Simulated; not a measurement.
# Optical spectrum of CaH2SO (model structure), level by level

Aim: to see which settings the spectrum of CaH2SO (model structure) depends on, and what each costs. The cell was made here by substitution or stacking, whether or not such a phase is known.

Method: DFT, PBE, plane-wave PAW, default files, scalar-relativistic, independent-particle optical response without local fields.

This is a report of a sequence of runs, with most program output left out.

## Step 1: Starting point

The cell holds 5 atoms: 1 Ca, 1 S, 1 O and 2 H. Cell: a = 3.929 Å, b = 3.929 Å, c = 33.016 Å, α = 90.0°, β = 90.0°, γ = 120.0°. The O of the upper face replaced by S in a single layer of CaH2O2. Vacuum lies along c. The height across the vacuum is the one that the program set for its solve, not the one typed.

## Step 2: Relaxation

The structure was built or cut out here, so it is relaxed before any spectrum is computed.

This step: DFT, PBE, plane-wave PAW, default files, scalar-relativistic, relaxation.

input.yaml

```yaml
crystal:
  lattice:
    - [3.92947, 0.0, 0.0]
    - [-1.964735, 3.40302084, 0.0]
    - [0.0, 0.0, 20.208727]
  atoms:
    - { symbol: Ca, position: [0.66666667, 0.33333333, 0.5] }
    - { symbol: S, position: [0.0, 0.0, 0.56228636] }
    - { symbol: O, position: [0.33333333, 0.66666667, 0.43771364] }
    - { symbol: H, position: [0.0, 0.0, 0.61400983] }
    - { symbol: H, position: [0.33333333, 0.66666667, 0.38599017] }
  periodic: [true, true, false]
kpoints:
  mp_grid: { grid: [8, 8, 1] }
scf:
  occupations: { method: fermi_dirac, width: 0.05 }
hamiltonian:
  xc: pbe
  pseudopotentials: { kind: paw }
output:
  forces: true
  stress: true
relax:
  f_tol: 0.02
  max_steps: 50
  cell: {}
```

Command:

```
$ dft run input.yaml --threads 4 --pin off --max-ram 8192MiB --backend cpu --events-out ev --progress --plain --runs-dir out
```

Elapsed: 7.3 s, on 4 threads of AMD EPYC 9R45, shared host; peak memory 0.65 GiB.

With the open boundary the program solves in a cell lengthened to 33.0 Å along the normal; volumes below are of that cell.

The steps of the relaxation:

```tsv
step	energy less that of the first step (eV)	largest force component (eV/Å)	volume (Å³)
1	0.0000	17.8103	441.49
2	-2.0463	6.1911	443.68
3	-2.4639	1.9696	445.61
4	-2.5125	0.4838	451.47
5	-2.5193	0.0985	450.81
6	-2.5199	0.0082	450.63
7*	-2.5226	0.0087	450.63
```

Relaxation steps marked * repeat the geometry before them on a plane-wave basis chosen anew for their cell, so energy and pressure can jump there.

Forces are held to the 6 operations that the run works with; a distortion that breaks them can't arise in this run.

```tsv
cell as run	before	after	change
a (Å)	3.929	3.970	+1.0 %
b (Å)	3.929	3.970	+1.0 %
```

The atoms that moved most (Å, along periodic axes as changes of fractional coordinates times the final cell, across vacuum about the mean position):

```tsv
atom	dx	dy	dz	length
H4	0.000	0.000	0.285	0.285
Ca1	0.000	0.000	-0.277	0.277
H5	0.000	0.000	0.040	0.040
O3	0.000	0.000	-0.035	0.035
S2	0.000	0.000	-0.013	0.013
```

Final coordinates:

```xyz
5
Lattice="3.9699 0.0000 0.0000 -1.9850 3.4381 0.0000 0.0000 0.0000 33.0160" Properties=species:S:1:pos:R:3
Ca    1.9850    1.1460    9.8270
S     0.0000    0.0000   11.3505
O     0.0000    2.2920    8.8106
H     0.0000    0.0000   12.6938
H     0.0000    2.2920    7.8399
```

The relaxation ends with a largest force component of 0.0087 eV/Å.

## Step 3: Spectrum

With the density converged, the vertical transitions are summed over the zone.

This step: DFT, PBE, plane-wave PAW, default files, scalar-relativistic, independent-particle optical response without local fields.

input.yaml

```yaml
crystal:
  lattice:
    - [3.969923911, 0.0, 0.0]
    - [-1.9849619555, 3.438054958, 0.0]
    - [0.0, 0.0, 33.0159741191]
  atoms:
    - { symbol: Ca, position: [0.6666666667, 0.3333333333, 0.2976429779] }
    - { symbol: S, position: [0.0, 0.0, 0.3437894056] }
    - { symbol: O, position: [0.3333333333, 0.6666666667, 0.2668588427] }
    - { symbol: H, position: [0.0, 0.0, 0.3844734574] }
    - { symbol: H, position: [0.3333333333, 0.6666666667, 0.2374587566] }
  periodic: [true, true, false]
kpoints:
  mp_grid: { grid: [8, 8, 1] }
scf:
  occupations: { method: fixed }
hamiltonian:
  xc: pbe
  pseudopotentials: { kind: paw }
output:
  optics:
    e_range: [0, 12]
    de: 0.05
    sigma: 0.1
    nscf_kmesh: { grid: [12, 12, 1] }
    bands: { spectra_wanted_up_to: 12 }
```

Run time: 19 s. Hardware: 4 threads; peak memory 1.4 GiB; 70 s of CPU time.

Read-outs, printed or worked out from the files:

```
static polarisability along x                         : 1.096 Å
onset (0.5 % absorbance, or the direct gap if higher) : 4.162 eV
strongest absorbance peak                             : 11.09 eV
peak absorbance                                       : 10.61 %
least direct gap on the mesh                          : 1.920 eV
bands summed                                          : 68
spectra valid up to                                   : 16.63 eV
program's estimate of the k-sum error in Im epsilon   : 0.09 %
electrons in the f-sum                                : 14.42
```

Table of absorbance of the free sheet, E ∥ x or y by photon energy; read off at these points:

```tsv
photon energy (eV)	absorbance of the free sheet, E ∥ x or y (%)
1.500	0
1.750	0.00242
2.000	0.250
2.250	0.176
2.500	0.112
2.750	0.0806
3.000	0.0665
3.250	0.0762
3.500	0.0853
3.750	0.0958
4.000	0.190
4.250	0.843
4.500	4.23
4.750	3.54
5.000	3.60
5.250	4.04
5.500	5.54
5.550	5.57
5.750	4.96
6.000	3.68
6.250	4.88
6.500	5.16
6.750	4.28
7.000	6.35
7.250	7.87
7.300	8.35
7.500	6.42
7.750	4.68
8.000	5.68
8.100	6.03
8.250	5.66
8.500	5.36
8.750	7.73
9.000	9.95
9.150	10.4
9.250	9.90
9.500	6.94
9.750	6.07
10.000	5.94
10.250	5.06
10.500	4.93
10.750	5.70
11.000	9.28
11.100	10.6
11.250	10.1
11.500	7.54
11.750	4.87
12.000	5.03
```

## Step 4: Line width, 0.3 eV

Only the lines' width or shape changes, not the transitions.

Edit input.yaml of step 3 so:

```diff
@@ -23,3 +23,3 @@
     de: 0.05
-    sigma: 0.1
+    sigma: 0.3
     nscf_kmesh: { grid: [12, 12, 1] }
```

Run time: 18 s. Hardware: 4 threads; peak memory 1.3 GiB; 69 s of CPU time.

This step gave:

| Property | Result |
| --- | --- |
| static polarisability along x | 1.097 Å |
| onset (0.5 % absorbance, or the direct gap if higher) | 4.022 eV |
| strongest absorbance peak | 9.104 eV |
| peak absorbance | 9.593 % |
| bands summed | 73 |
| spectra valid up to | 17.03 eV |
| program's estimate of the k-sum error in Im epsilon | 0.7 % |
| electrons in the f-sum | 14.67 |

The absorbance of the free sheet has structure finer than the step of the table below, so its rows give means over 0.5 eV, whole bins alone (the curve runs from 0 to 12 eV). Peaks (eV: height): base run 5.55: 5.57, 7.30: 8.35, 9.15: 10.4, 11.10: 10.6; line width, 0.3 eV 7.30: 7.12, 9.10: 9.59, 11.20: 9.31.

The runs together. The absorbance of the free sheet by photon energy; means over each step:

```tsv
photon energy (eV)	base run (%)	line width, 0.3 eV (%)
1.0	0	2.0e-5
1.5	1.5e-4	0.0126
2.0	0.163	0.135
2.5	0.118	0.127
3.0	0.0698	0.0768
3.5	0.0861	0.0935
4.0	0.284	0.584
4.5	3.24	2.89
5.0	3.67	3.80
5.5	5.06	4.76
6.0	4.34	4.57
6.5	4.87	4.88
7.0	6.03	6.08
7.5	6.67	6.47
8.0	5.38	5.46
8.5	5.87	6.36
9.0	9.78	9.12
9.5	7.46	7.72
10.0	6.00	5.86
10.5	5.00	5.42
11.0	8.51	8.21
11.5	7.74	7.69
```

The static polarisability stays at 1.10 Å, the least direct gap stays at 1.92 eV and the onset goes from 4.16 to 4.02 eV, at about the same cost.

## Step 5: Functional PBEsol

Another local or semilocal functional on the same cell shows how much of the result is the choice of functional.

This step: DFT, PBEsol, plane-wave PAW, default files, scalar-relativistic, independent-particle optical response without local fields.

Edit input.yaml of step 4 so:

```diff
@@ -17,3 +17,3 @@
 hamiltonian:
-  xc: pbe
+  xc: pbesol
   pseudopotentials: { kind: paw }
@@ -23,3 +23,3 @@
     de: 0.05
-    sigma: 0.3
+    sigma: 0.1
     nscf_kmesh: { grid: [12, 12, 1] }
```

Run time: 19 s. Hardware: 4 threads; peak memory 1.4 GiB.

This step gave:

| Item | Value |
| --- | --- |
| static polarisability along x | 1.127 Å |
| onset (0.5 % absorbance, or the direct gap if higher) | 4.100 eV |
| strongest absorbance peak | 11.05 eV |
| peak absorbance | 10.51 % |
| least direct gap on the mesh | 1.970 eV |
| bands summed | 68 |
| spectra valid up to | 16.60 eV |
| program's estimate of the k-sum error in Im epsilon | 0.09 % |
| electrons in the f-sum | 14.48 |

The absorbance of the free sheet has structure finer than the step of the table below, so its rows give means over 0.5 eV, whole bins alone (the curve runs from 0 to 12 eV). Peaks (eV: height): base run 5.55: 5.57, 7.30: 8.35, 9.15: 10.4, 11.10: 10.6; functional PBEsol 5.45: 5.67, 6.40: 5.75, 7.30: 8.45, 9.15: 9.85, 11.05: 10.5.

The runs together. Absorbance of the free sheet against photon energy; means over each step:

```tsv
photon energy (eV)	base run (%)	functional PBEsol (%)
1.5	1.5e-4	1.7e-5
2.0	0.163	0.150
2.5	0.118	0.133
3.0	0.0698	0.0760
3.5	0.0861	0.0898
4.0	0.284	0.423
4.5	3.24	3.58
5.0	3.67	3.86
5.5	5.06	5.32
6.0	4.34	4.47
6.5	4.87	5.18
7.0	6.03	6.27
7.5	6.67	6.70
8.0	5.38	5.44
8.5	5.87	6.26
9.0	9.78	9.48
9.5	7.46	7.47
10.0	6.00	6.05
10.5	5.00	5.14
11.0	8.51	8.83
11.5	7.74	7.14
```

The static polarisability goes from 1.10 to 1.13 Å, the least direct gap goes from 1.92 to 1.97 eV and the onset goes from 4.16 to 4.10 eV, at about the same cost.

## Step 6: Runs side by side

Times are for 4 threads of AMD EPYC 9R45, shared host. The runs compared:

```tsv
no.	run	static polarisability along x (Å)	onset (0.5 % absorbance, or the direct gap if higher) (eV)	least direct gap on the mesh (eV)	time	memory (GiB)
1	spectrum	1.096	4.162	1.920	19 s	1.4
2	line width, 0.3 eV	1.097	4.022	1.920	18 s	1.3
3	functional PBEsol	1.127	4.100	1.970	19 s	1.4
```

## Step 7: Summary of results

```yaml
static_polarisability_along_x: 1.10 Å
onset_0p5_absorbance_or_the_direct_gap_if_higher: 4.16 eV
strongest_absorbance_peak: 11.1 eV
peak_absorbance: 10.6 %
```

The static polarisability moves most in “functional PBEsol” (+3 %). It changes by under 1 % in “line width, 0.3 eV”. The absorbance passes 0.5 % only at 4.16 eV, 2.24 eV above the least direct gap: the lowest transitions are weak or forbidden for this polarisation, or few states take part. Across the runs of step 6 the static polarisability along x runs from 1.10 Å (spectrum) to 1.13 Å (functional PBEsol). Excitons and phonon-assisted transitions are missing, and so are local fields; PBE gaps are as a rule too small, which pulls the onset down and the polarisability up. In the base run ε includes the program's bounded estimate of what the bands above those summed add. In the base run the cell is 33.0 Å high, and the in-plane polarisability is (ε − 1) times that height over 4π; a run in another cell uses its own height.

[Logs are printed without paths, hosts, clocks, repeated set-up lines and the standing remarks that a program may print on its own settings, such as how far it seeks lower states.]

[Hosts, paths, dates, database ids (printed as entryN), source tags and the programs' standing remarks are cut or masked in the printed files.]
